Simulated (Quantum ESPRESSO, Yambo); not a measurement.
A series of runs on MgF2 (Sellaite).

```xyz
6
Lattice="4.6250 0.0000 0.0000 0.0000 4.6250 0.0000 0.0000 0.0000 3.0520" Properties=species:S:1:pos:R:3 pbc="T T T"
Mg    0.0000    0.0000    0.0000
Mg    2.3125    2.3125    1.5260
F     1.4014    1.4014    0.0000
F     0.9111    3.7139    1.5260
F     3.2236    3.2236    0.0000
F     3.7139    0.9111    1.5260
```

The cell and positions come from the Crystallography Open Database and are kept as given unless a step says otherwise.

G0W0 on PBE (4×4×4 mesh, Godby-Needs plasmon pole) with the screening cutoff raised and the other setting held. Program: Yambo 5.3.0.

| run | 1000 × cutoff^(−3/2) (eV^(−3/2)) | G0W0 gap (eV) |
| --- | --- | --- |
| 92 bands, screening to 258.5 eV | 0.2406 | 11.161 |
| 92 bands, screening to 204.1 eV | 0.343 | 11.159 |
| 92 bands, screening to 81.6 eV | 1.357 | 11.203 |
| 92 bands, screening to 54.4 eV | 2.492 | 11.419 |

Q: Fit the values against 1000 × cutoff^(−3/2) by a straight line and predict the withheld run, 92 bands, screening to 163.3 eV (1000 × cutoff^(−3/2) = 0.4792). How good is the prediction?

Least squares: the means are x = 1.108 and y = 11.236 eV; Σ(x − x̄)(y − ȳ) = 0.3695 and Σ(x − x̄)² = 3.316, so the slope is 0.1114.

G0W0: 11.112 +0.1114 x eV, with an r.m.s. residual of 0.036 eV. It predicts 11.165 eV; the run gave 11.151 eV, a miss of −0.014 eV, 5 % of the range of the series. The prediction is good.

With all rows in place the slope between neighbours lies between -0.05786 and +0.191, so the series is no line and its intercept is not to be trusted.

Bands and cutoff are coupled, so one setting never gives the basis limit.

Limits: not at the basis limit; coarse k mesh.

Wall times in the study that this comes from, which may hold more runs than are used here (PBE, MgF2, 6 atoms, cutoff 76 Ry):

| program | run | k-mesh | bands | hardware | wall time |
| --- | --- | --- | --- | --- | --- |
| Quantum ESPRESSO's pw.x | SCF | 4×4×6 | – | 8 MPI ranks of Arm Neoverse V2, shared host | 12 s |
| Quantum ESPRESSO's pw.x | states at fixed density | 4×4×4 | 296 | 8 MPI ranks of Arm Neoverse V2, shared host | 63 s |

Each time is that of one step. Some steps read the files of earlier runs, which need not all be listed here.

[Paths, hosts, dates, memory and timing lines, banners, echoed tables and standing remarks are left out of the program output.]

[Logs are printed without paths, hosts, clocks, repeated set-up lines and the standing remarks that a program may print on its own settings, such as how far it seeks lower states.]

[Runs of the session that timed out or met a known fault of the program may be left out.]

[Hosts, paths, dates, database ids (printed as entryN), source tags and the programs' standing remarks are cut or masked in the printed files.]

[This study's Quantum ESPRESSO runs used version 7.5.]
